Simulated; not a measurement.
## Charge state −1 of B_Al in Al2O3 (R-3c)

Wanted: the geometry of B_Al at charge −1 in Al2O3 (R-3c), and the states that it brings. We take a cell of 80 host atoms with 1 Al taken out and 1 B put in.

Program: an electronic-structure code. Level of theory: plane-wave PAW DFT, PBEsol; relaxation and single points of a defect supercell at fixed charge in a uniform background. Results are calculated unless marked as measured.

### 1. The starting structure

The cell holds 80 atoms: 31 Al, 1 B and 48 O. Cell: a = 10.278 Å, b = 10.278 Å, c = 10.278 Å, α = 55.3°, β = 55.3°, γ = 55.3°. It derives from Al2O3 (space group R-3c). Nearest the centre at fractional (0.426, 0.426, 0.426): B2 at 0.00 Å, O49 at 1.86 Å, O20 at 1.86 Å, O26 at 1.86 Å, O47 at 1.97 Å, O25 at 1.97 Å, O18 at 1.97 Å, Al1 at 2.66 Å. The cell carries charge −1.

Coordinates:

```xyz
80
Lattice="4.7733 2.7559 8.6752 -4.7733 2.7559 8.6752 0.0000 -5.5117 8.6752" Properties=species:S:1:pos:R:3 pbc="T T T"
Al    0.0000    0.0000    8.4317
B     0.0000    0.0000   11.0876
Al    0.0000    0.0000    1.9253
Al    0.0000    0.0000    4.5811
O     0.9268   -1.3779    5.4220
O     1.6567    0.1137    7.5908
O    -1.6567   -0.1137    5.4220
O     0.7299    1.4916    5.4220
O    -0.7299   -1.4916    7.5908
O    -0.9268    1.3779    7.5908
Al    0.0000   -2.7559   12.7694
Al    0.0000   -2.7559   15.4252
Al    0.0000   -2.7559    6.2629
Al    0.0000   -2.7559    8.9188
O     0.9268   -4.1338    9.7597
O     1.6567   -2.6422   11.9285
O    -1.6567   -2.8696    9.7597
O     0.7299   -1.2642    9.7597
O    -0.7299   -4.2475   11.9285
O    -0.9268   -1.3779   11.9285
Al   -2.3867    1.3779   12.7694
Al   -2.3867    1.3779   15.4252
Al   -2.3867    1.3779    6.2629
Al   -2.3867    1.3779    8.9188
O    -1.4598    0.0000    9.7597
O    -0.7299    1.4916   11.9285
O    -4.0434    1.2642    9.7597
O    -1.6567    2.8696    9.7597
O    -3.1166   -0.1137   11.9285
O    -3.3135    2.7559   11.9285
Al   -2.3867   -1.3779   17.1070
Al   -2.3867   -1.3779   19.7628
Al   -2.3867   -1.3779   10.6005
Al   -2.3867   -1.3779   13.2564
O    -1.4598   -2.7559   14.0973
O    -0.7299   -1.2642   16.2661
O    -4.0434   -1.4916   14.0973
O    -1.6567    0.1137   14.0973
O    -3.1166   -2.8696   16.2661
O    -3.3135    0.0000   16.2661
Al    2.3867    1.3779   12.7694
Al    2.3867    1.3779   15.4252
Al    2.3867    1.3779    6.2629
Al    2.3867    1.3779    8.9188
O     3.3135    0.0000    9.7597
O     4.0434    1.4916   11.9285
O     0.7299    1.2642    9.7597
O     3.1166    2.8696    9.7597
O     1.6567   -0.1137   11.9285
O     1.4598    2.7559   11.9285
Al    2.3867   -1.3779   17.1070
Al    2.3867   -1.3779   19.7628
Al    2.3867   -1.3779   10.6005
Al    2.3867   -1.3779   13.2564
O     3.3135   -2.7559   14.0973
O     4.0434   -1.2642   16.2661
O     0.7299   -1.4916   14.0973
O     3.1166    0.1137   14.0973
O     1.6567   -2.8696   16.2661
O     1.4598    0.0000   16.2661
Al    0.0000    2.7559   17.1070
Al    0.0000    2.7559   19.7628
Al    0.0000    2.7559   10.6005
Al    0.0000    2.7559   13.2564
O     0.9268    1.3779   14.0973
O     1.6567    2.8696   16.2661
O    -1.6567    2.6422   14.0973
O     0.7299    4.2475   14.0973
O    -0.7299    1.2642   16.2661
O    -0.9268    4.1338   16.2661
Al    0.0000    0.0000   21.4446
Al    0.0000    0.0000   24.1004
Al    0.0000    0.0000   14.9382
Al    0.0000    0.0000   17.5940
O     0.9268   -1.3779   18.4349
O     1.6567    0.1137   20.6037
O    -1.6567   -0.1137   18.4349
O     0.7299    1.4916   18.4349
O    -0.7299   -1.4916   20.6037
O    -0.9268    1.3779   20.6037
```

The host's dielectric constants go in as inputs: (3.29, 3.29, 3.26) for the electrons alone, (9.66, 9.66, 11.75) with the ions, from a response run on this crystal (DFPT, PBEsol) at that run's own cell.

The cell's shortest repeat is 9.5 Å.

Spin is on, and the cell's moment is fixed at 1 μB.

### 2. Geometry, PBEsol

Each atom starts 0.05 Å or so off its site in a random direction: a symmetric start keeps its symmetry, and would miss off-centre moves and Jahn–Teller distortions. Forces are taken at one point at (¼, ¼, ¼). The cell holds 1 electron more than the neutral one, with a uniform background that keeps it neutral on the whole. The electron count is odd, so at least one spin is unpaired; this run locks the moment at 1 μB.

qm1_M1.relax/input.yaml

```yaml
crystal:
  lattice:
    - [2.38665266, 1.37793456, 4.33762254]
    - [-2.38665266, 1.37793456, 4.33762254]
    - [0.0, -2.75586912, 4.33762254]
  atoms:
    - { symbol: Al, position: [0.6479532, 0.6479532, 0.6479532] }
    - { symbol: Al, position: [0.8520468, 0.8520468, 0.8520468] }
    - { symbol: Al, position: [0.1479532, 0.1479532, 0.1479532] }
    - { symbol: Al, position: [0.3520468, 0.3520468, 0.3520468] }
    - { symbol: O, position: [0.44416831, 0.05583169, 0.75] }
    - { symbol: O, position: [0.94416831, 0.25, 0.55583169] }
    - { symbol: O, position: [0.05583169, 0.75, 0.44416831] }
    - { symbol: O, position: [0.75, 0.44416831, 0.05583169] }
    - { symbol: O, position: [0.25, 0.55583169, 0.94416831] }
    - { symbol: O, position: [0.55583169, 0.94416831, 0.25] }
  supercell: [2, 2, 2]
  defects: [{ substitution: { at: 1, symbol: B } }]
total_charge: -1
basis:
  ecutwfc: 420
  xc_grid: 2
hamiltonian:
  xc: pbesol
  pseudopotentials: { kind: paw, paw: { folder: soft_1 }, xc_functional: pbe }
kpoints:
  mp_grid: { grid: [1, 1, 1], shift: [0.25, 0.25, 0.25] }
magnetization:
  spin_polarized: true
  initial_magnetization: 1
  spin_locking: { lock_magnetization: hard }
scf:
  occupations: { method: fixed }
  max_iter: 60
output:
  forces: true
  charged_corrections: { epsilon: [3.29, 3.29, 3.26], static_epsilon: [9.66, 9.66, 11.75] }
relax:
  f_tol: 0.02
  max_steps: 80
  random_displacement: { amplitude: 0.05, seed: 3156 }
checkpoint:
  write: "../qm1_M1.relax.run"
  compress: false
  write_wavefunctions: true
  write_every: 100000
```

On the command line:

```
$ dft run input.yaml --threads 4 --pin off --max-ram 7536MiB --backend cpu --events-out ev --progress --plain --runs-dir out
```

Numbers of over 12 decimals in the logs are rounded to 6 here.

Log:

```text
[... repeated set-up lines and file paths are left out, and long positions are rounded to six places ...]
Engine: dft, aarch64-unknown-linux-gnu
Pseudopotentials: kind: paw
Pseudopotential: Al, paw, valence charge 3, recommended cutoff 420 eV (normal), soft_1/Al.paw
Pseudopotential: B, paw, valence charge 3, recommended cutoff 420 eV (normal), soft_1/B.paw
Pseudopotential: O, paw, valence charge 6, recommended cutoff 420 eV (normal), soft_1/O.paw
Functional definition: PBEsol
  exchange = pbesol_x
  correlation = pbesol_c
Crystal: 80 atoms, lattice volume = 684.717 Å³
Basis set: ecut = 420 eV, 13355 PW (Γ), exchange–correlation on 144×144×144 points (8 copies of the dense FFT grid, shifted against one another)
Bands: 273, of which v1, the nominal top of the filled ones, is band 193 counted from 1 (192 counted from 0)
Symmetry: 1 space group operations
k-points: 1
Non-local potential: Al, projectors of the file, l = 0: 2, l = 1: 2, l = 2: 1
Non-local potential: B, projectors of the file, l = 0: 2, l = 1: 2, l = 2: 1
Non-local potential: O, projectors of the file, l = 0: 2, l = 1: 2, l = 2: 1
PAW form: soft (Blöchl's): semilocal exchange-correlation on the pseudo side does not see the compensation charge
PAW frozen core: Al, regenerated for the run's functional, and the local potential with it (the file was generated under x = pbe(κ = 0.804, μ = 0.219515), c = pbe(β = 0.066725))
PAW frozen core: B, regenerated for the run's functional, and the local potential with it (the file was generated under x = pbe(κ = 0.804, μ = 0.219515), c = pbe(β = 0.066725))
PAW frozen core: O, regenerated for the run's functional, and the local potential with it (the file was generated under x = pbe(κ = 0.804, μ = 0.219515), c = pbe(β = 0.066725))
PAW one-centre angular grid: Al, 110 points (default); XC on 64 Gauss nodes
PAW one-centre angular grid: B, 110 points (default); XC on 64 Gauss nodes
PAW one-centre angular grid: O, 110 points (default); XC on 64 Gauss nodes
Initial density: superposition of atomic densities (chi_scale 0.1, normalization cell, long waves kept (reshape's long-wave potential 0.05 eV rms))
Starting moments: Σ|m| = 1 μB on 80 of 80 sites
Initial wavefunctions: pseudopotential atomic-orbital guess
Functional: x = pbesol(κ = 0.804, μ = 0.123457), c = pbesol(β = 0.046)
SCF iter   1: F=—  HF=-43461.889014 eV  |F-HF|=—  |Δ(HF+E_count)|=         —  Δρ=5.67e-2 (↑5.59e-2 ↓5.67e-2)  dr2=8.40e1  dr2_m=1.87e-2  M=1.000 μB ∫|m|=1.001 μB  β_m=0.30  ethr=3.10e-3  ⟨swp⟩=5.0  Hψ=1648  notcnv=0  defer=156
preconditioner: auto → Resta (q_TF=auto, 2.479 Å⁻¹)  ε∞=3.4  [insulator: Δε(μ)=0.921 eV  Ē_g=18.155 eV  n_scr=174 (ndim 8)  ℏωp=27.8 eV  f_vac=0.000  ε∞_Penn≈3.4]
spin=Collinear: Resta preconditioning applied to the charge; magnetization (m = ρ↑ − ρ↓) channel mixes plain (no charge-response kernel on spin).
SCF iter   2: F=—  HF=-43444.275736 eV  |F-HF|=—  |Δ(HF+E_count)|=    1.76e1  Δρ=2.81e-2 (↑2.74e-2 ↓2.81e-2)  dr2=2.08e1  dr2_m=5.05e-2  M=1.000 μB ∫|m|=1.006 μB  β_m=0.43  ethr=3.10e-3  ⟨swp⟩=2.0  Hψ=922  notcnv=0  defer=156
SCF iter   3: F=—  HF=-43438.960012 eV  |F-HF|=—  |Δ(HF+E_count)|=    5.32e0  Δρ=1.22e-2 (↑1.22e-2 ↓1.22e-2)  dr2=2.03e0  dr2_m=1.38e-2  M=1.000 μB ∫|m|=1.033 μB  β_m=0.69  ethr=3.10e-3  ⟨swp⟩=2.0  Hψ=817  notcnv=0  defer=154
SCF iter   4: F=—  HF=-43438.613559 eV  |F-HF|=—  |Δ(HF+E_count)|=   3.46e-1  Δρ=1.88e-3 (↑1.88e-3 ↓1.22e-3)  dr2=7.60e-2  dr2_m=2.45e-3  M=1.000 μB ∫|m|=1.047 μB  β_m=0.63  ethr=5.28e-4  ⟨swp⟩=2.0  Hψ=484  notcnv=0  defer=157
SCF iter   5: F=—  HF=-43438.608626 eV  |F-HF|=—  |Δ(HF+E_count)|=   4.93e-3  Δρ=5.69e-4 (↑5.69e-4 ↓5.19e-4)  dr2=4.37e-3  dr2_m=1.03e-4  M=1.000 μB ∫|m|=1.047 μB  β_m=0.75  ethr=1.97e-5  ⟨swp⟩=3.5  Hψ=702  notcnv=0  defer=157
SCF iter   6: F=—  HF=-43438.611852 eV  |F-HF|=—  |Δ(HF+E_count)|=   3.23e-3  Δρ=2.31e-4 (↑2.13e-4 ↓2.31e-4)  dr2=9.72e-4  dr2_m=1.36e-5  M=1.000 μB ∫|m|=1.047 μB  β_m=0.80  ethr=1.14e-6  ⟨swp⟩=2.0  Hψ=861  notcnv=0  defer=157
SCF iter   7: F=—  HF=-43438.612182 eV  |F-HF|=—  |Δ(HF+E_count)|=   3.30e-4  Δρ=9.79e-5 (↑9.79e-5 ↓8.80e-5)  dr2=1.85e-4  dr2_m=9.99e-7  M=1.000 μB ∫|m|=1.047 μB  β_m=0.74  ethr=2.52e-7  ⟨swp⟩=2.0  Hψ=710  notcnv=0  defer=157
SCF iter   8: F=—  HF=-43438.612176 eV  |F-HF|=—  |Δ(HF+E_count)|=   6.44e-6  Δρ=2.19e-5 (↑2.19e-5 ↓2.01e-5)  dr2=1.07e-5  dr2_m=1.37e-7  M=1.000 μB ∫|m|=1.047 μB  β_m=0.83  ethr=4.80e-8  ⟨swp⟩=2.0  Hψ=693  notcnv=0  defer=157
SCF iter   9: F=-43438.612176 eV  HF=-43438.612179 eV  |F-HF|=3.56e-6  |Δ(HF+E_count)|=   3.55e-6  Δρ=1.55e-5 (↑1.54e-5 ↓1.55e-5)  dr2=4.81e-6  dr2_m=1.23e-8  M=1.000 μB ∫|m|=1.047 μB  ethr=2.60e-9  ⟨swp⟩=4.0  Hψ=1276  notcnv=0
SCF 1 converged in 9 iterations: F = -43438.612176 eV  dr2 = 4.81e-6
  greatest PAW one-centre occupation: 0.866 electrons in one spin orbital (limit 2), on the O atom at site 25 (counted from 0), in its partial waves of l = 0
relax step   1: F+E_penalty+E_count = -43438.61217564 eV  Δ(F+E_penalty+E_count) = +0.000e0 eV  max|allowed force component| = 1.514e0 eV/Å  Δτ_max = 0.0000 Å  (9 SCF iters, dr2 threshold 1.00e-5 eV, accepted)
[... the SCF cycles and remarks between the steps are left out from here to the last step ...]
relax step   2: F+E_penalty+E_count = -43439.72336196 eV  Δ(F+E_penalty+E_count) = -1.111e0 eV  max|allowed force component| = 1.500e0 eV/Å  Δτ_max = 0.0446 Å  (6 SCF iters, dr2 threshold 1.00e-4 eV, accepted)
relax step   3: F+E_penalty+E_count = -43440.99897454 eV  Δ(F+E_penalty+E_count) = -1.276e0 eV  max|allowed force component| = 1.814e0 eV/Å  Δτ_max = 0.2000 Å  (7 SCF iters, dr2 threshold 1.00e-4 eV, accepted)
relax step   4: F+E_penalty+E_count = -43441.88336380 eV  Δ(F+E_penalty+E_count) = -8.844e-1 eV  max|allowed force component| = 1.400e0 eV/Å  Δτ_max = 0.1966 Å  (6 SCF iters, dr2 threshold 1.00e-4 eV, accepted)
relax step   5: F+E_penalty+E_count = -43442.24713282 eV  Δ(F+E_penalty+E_count) = -3.638e-1 eV  max|allowed force component| = 6.478e-1 eV/Å  Δτ_max = 0.1616 Å  (6 SCF iters, dr2 threshold 1.00e-4 eV, accepted)
relax step   6: F+E_penalty+E_count = -43442.19639748 eV  Δ(F+E_penalty+E_count) = +5.074e-2 eV  max|allowed force component| = 1.070e0 eV/Å  Δτ_max = 0.2000 Å  (7 SCF iters, dr2 threshold 8.99e-5 eV, rejected (line search))
relax step   7: F+E_penalty+E_count = -43442.28644875 eV  Δ(F+E_penalty+E_count) = -3.932e-2 eV  max|allowed force component| = 2.877e-1 eV/Å  Δτ_max = 0.0733 Å  (9 SCF iters, accepted)
relax step   8: F+E_penalty+E_count = -43442.31853610 eV  Δ(F+E_penalty+E_count) = -3.209e-2 eV  max|allowed force component| = 2.252e-2 eV/Å  Δτ_max = 0.0227 Å  (5 SCF iters, dr2 threshold 1.63e-5 eV, accepted)
relax step   9: F+E_penalty+E_count = -43442.31853671 eV  Δ(F+E_penalty+E_count) = -6.073e-7 eV  max|allowed force component| = 2.273e-2 eV/Å  Δτ_max = 0.0000 Å  (4 SCF iters, accepted)
SCF iter   1: F=—  HF=-43442.318339 eV  |F-HF|=—  |Δ(HF+E_count)|=         —  Δρ=8.76e-5 (↑8.76e-5 ↓7.13e-5)  dr2=9.66e-5  dr2_m=1.04e-5  M=1.000 μB ∫|m|=1.049 μB  β_m=0.30  ethr=5.38e-7  ⟨swp⟩=4.0  Hψ=1069  notcnv=0  defer=157
SCF iter   2: F=—  HF=-43442.318798 eV  |F-HF|=—  |Δ(HF+E_count)|=   4.59e-4  Δρ=6.14e-5 (↑6.14e-5 ↓5.00e-5)  dr2=4.75e-5  dr2_m=5.37e-6  M=1.000 μB ∫|m|=1.049 μB  β_m=0.64  ethr=2.51e-8  ⟨swp⟩=1.5  Hψ=563  notcnv=0  defer=154
SCF iter   3: F=—  HF=-43442.318795 eV  |F-HF|=—  |Δ(HF+E_count)|=   3.94e-6  Δρ=1.03e-5 (↑1.03e-5 ↓9.64e-6)  dr2=1.80e-6  dr2_m=4.71e-8  M=1.000 μB ∫|m|=1.049 μB  β_m=0.63  ethr=1.23e-8  ⟨swp⟩=2.0  Hψ=731  notcnv=0  defer=154
SCF iter   4: F=—  HF=-43442.318794 eV  |F-HF|=—  |Δ(HF+E_count)|=   2.41e-7  Δρ=3.24e-6 (↑3.12e-6 ↓3.24e-6)  dr2=2.24e-7  dr2_m=4.45e-9  M=1.000 μB ∫|m|=1.049 μB  β_m=0.78  ethr=4.68e-10  ⟨swp⟩=2.0  Hψ=694  notcnv=0  defer=154
SCF iter   5: F=-43442.318794 eV  HF=-43442.318794 eV  |F-HF|=1.58e-8  |Δ(HF+E_count)|=   2.27e-8  Δρ=1.10e-6 (↑1.10e-6 ↓9.96e-7)  dr2=2.35e-8  dr2_m=4.38e-10  M=1.000 μB ∫|m|=1.049 μB  ethr=2.60e-11  ⟨swp⟩=3.5  Hψ=1325  notcnv=0
SCF 10 converged in 5 iterations: F = -43442.318794 eV  dr2 = 2.35e-8
relax step  10: F+E_penalty+E_count = -43442.31879423 eV  Δ(F+E_penalty+E_count) = -2.575e-4 eV  max|allowed force component| = 5.487e-3 eV/Å  Δτ_max = 0.0027 Å  (5 SCF iters, accepted)
NSCF: frozen V_eff on 1 k-points
the band table was solved once a step of the walk had ended and its energy, with any forces and stress, was formed, with the checks that follow a solve (2783 applications of the Hamiltonian). They found nothing against the state; [...]
SCF converged after 5 iterations
Magnetization: 1.0000 μB (193.0000 up, 192.0000 down)
Absolute magnetization: 1.0518 μB (∫|ρ↑−ρ↓|, with the PAW one-centre terms)
Spin contamination: 0.0023 ħ² per cell (⟨S²⟩ above its minimum at these occupations)
Per-site moments (μB) at R_I (Å): [(-7.297619793542715e-5, 0.765034), (0.221747, 0.627110), (0.000813273, 0.763428), [... 77 left out ...]
Free energy (F): -43442.318794 eV
Harris-Foulkes:  -43442.318794 eV  (|F-HF|=1.58e-8)
Internal energy: -43442.318794 eV  (E = F + TS)
E sigma→0 (E₀):  -43442.318794 eV
Fermi energy:    13.023373 (↑ 13.023373, ↓ 7.934985) eV
--- Per-component energies (eV) ---
  E_band       = 422.374619
  E_kinetic    = 9124.354416
  E_local      = -15763.130568  (includes V_loc(G=0)·N_el)
  E_nonlocal   = 2829.455302
  E_hartree    = 5944.047094
  E_xc         = -4680.145687
  E_vxc        = -5429.874862  (∫ρ·V_xc dr)
  E_paw        = -21798.632825  (= ΣΔE_a)
  E_vpaw       = -2226.561564  (= ΣTr[D̂ρ^β])
  E_aug_tail   = 0.038103  (compensation charges beyond the density's cutoff)
  E_ewald      = -19100.606470
  E_core_change = 2.301842  (= ΣΔE_core)
  E_smearing   = -0.000000  (= −TS)
  E_closure    = 0.000000  (closes the sum)
  E_deformation_potential = -18.393149  (in the stress; not in F)
  Σ components = -43442.318794   (vs F -43442.318794, Δ=0.00e0)
--- Forces (eV/Å), atoms counted from 1 ---
  atom   1  Al     0.00009163     0.00067068     0.00115572
  atom   2  B     -0.00034681    -0.00039995     0.00121393
  [... 15 atoms left out ...]
  atom  18  O     -0.00101780    -0.00104375    -0.00195004
  [... 1 atom left out ...]
  atom  20  O     -0.00226495    -0.00345838     0.00268094
  [... 4 atoms left out ...]
  atom  25  O     -0.00086460     0.00148533    -0.00220457
  atom  26  O     -0.00120185     0.00095756     0.00231363
  [... 20 atoms left out ...]
  atom  47  O      0.00086889    -0.00064241    -0.00099013
  [... 1 atom left out ...]
  atom  49  O      0.00548662    -0.00017636     0.00229067
  [... 3 atoms left out ...]
  atom  53  Al     0.00109183    -0.00105162    -0.00142860
  [... 9 atoms left out ...]
  atom  63  Al     0.00035949     0.00110847    -0.00163492
  [... 17 atoms left out ...]
  max |Σ_I F_I| component: 2.43e-5 eV/Å
--- Charged-cell corrections in eV (Makov–Payne, q = -1.000 e, ε = [9.660, 9.660, 11.750]) ---
  F (periodic)     = -43442.318794  (uncorrected; the corrections below are reported, never added to it)
  E_corr1          = +0.228800  (monopole, q²α_M/2ε̄L, of the cell on which ε is isotropic)
  F Makov-Payne    = -43442.089995  (F + E_corr1; no measured alignment; for a localised charge, not one spread in a band: unchecked)
  no potential alignment in this run, which stands beside a crystal: run the host's input off dft write-host-input, and read the two finished runs by dft place-levels (neither reads a slab, a wire or a sheet, whose cell leaves a vacuum)
--- Band table (eV) ---
  k-point 0 ↑: bands = ["-11.7451", "-11.2173", "-10.8513", "-10.7507", [... 265 left out ...] "20.3853", "20.4906", "20.5168", "20.5366"]
  k-point 0 ↓: bands = ["-11.7291", "-11.2001", "-10.8246", "-10.7401", [... 265 left out ...] "20.4038", "20.5073", "20.5356", "20.5634"]
--- Relaxed structure (10 steps of the walk, 9 accepted, 0 SCFs on fresh bases) ---
  F+E_penalty+E_count = -43442.31879423 eV   max|allowed force component| = 5.487e-3 eV/Å
  atoms:
    - { symbol: Al, position: [0.331674, 0.331024, 0.332617] }
    - { symbol: B, position: [0.448155, 0.447518, 0.449087] }
    [... 15 atoms left out ...]
    - { symbol: O, position: [0.370877, 0.201112, 0.534527] }
    [... 1 atom left out ...]
    - { symbol: O, position: [0.299165, 0.472438, 0.610536] }
    [... 4 atoms left out ...]
    - { symbol: O, position: [0.201762, 0.532938, 0.371817] }
    - { symbol: O, position: [0.473084, 0.608969, 0.300085] }
    [... 20 atoms left out ...]
    - { symbol: O, position: [0.533585, 0.370232, 0.202683] }
    [... 1 atom left out ...]
    - { symbol: O, position: [0.609586, 0.298536, 0.474020] }
    [... 3 atoms left out ...]
    - { symbol: Al, position: [0.563026, 0.084536, 0.571036] }
    [... 9 atoms left out ...]
    - { symbol: Al, position: [0.570096, 0.562383, 0.086116] }
    [... 17 atoms left out ...]
```

The job ended after 2.8 min (4 threads of Arm Neoverse V1, shared host; peak memory 2.3 GiB; 11 min of CPU time).

Relaxation path:

| step | energy less that of the first step (eV) | largest force component (eV/Å) |
| --- | --- | --- |
| 1 | 0.0000 | 1.5135 |
| 2 | -1.1112 | 1.5002 |
| 3 | -2.3868 | 1.8144 |
| 4 | -3.2712 | 1.3998 |
| 5 | -3.6350 | 0.6478 |
| 6 | -3.5842 | 1.0700 |
| 7 | -3.6743 | 0.2877 |
| 8 | -3.7064 | 0.0225 |
| 9 | -3.7064 | 0.0227 |
| 10 | -3.7066 | 0.0055 |

Relaxation step 6 was tried and not accepted.

The atoms that moved most (Å, from the sites as typed, ahead of the random displacement, the mean shift of all atoms taken out):

| atom | dx | dy | dz | length |
| --- | --- | --- | --- | --- |
| B2 | 0.000 | 0.000 | 0.576 | 0.576 |
| O47 | 0.047 | 0.116 | -0.163 | 0.206 |
| O18 | 0.077 | -0.099 | -0.163 | 0.206 |
| O25 | -0.124 | -0.018 | -0.163 | 0.205 |
| Al1 | 0.000 | 0.000 | 0.200 | 0.200 |
| O49 | -0.175 | 0.011 | 0.059 | 0.185 |
| O20 | 0.097 | 0.146 | 0.059 | 0.185 |
| O26 | 0.078 | -0.157 | 0.059 | 0.185 |

The largest force component ends at 0.0055 eV/Å, within the tolerance of 0.02 eV/Å. The energy fell by 3.71 eV, counted from the randomly displaced start.

Neighbours of B2 at the end:

| atom | distance (Å) |
| --- | --- |
| O49 | 1.520 |
| O20 | 1.520 |
| O26 | 1.520 |
| O25 | 2.604 |
| O18 | 2.604 |
| O47 | 2.604 |
| Al33 | 2.870 |
| Al63 | 2.870 |
| Al53 | 2.870 |

(Part 1 of 2 ends here.)

[Logs are printed without paths, hosts, clocks, repeated set-up lines and the standing remarks that a program may print on its own settings, such as how far it seeks lower states.]

[Hosts, paths, dates, database ids (printed as entryN), source tags and the programs' standing remarks are cut or masked in the printed files.]

[A defect's name tells the site on which it was built; relaxed atoms can leave that site.]

[For some hosts the program warned that the k-mesh of the response run may be too coarse for force constants and the static dielectric constant; such warnings are not shown here.]
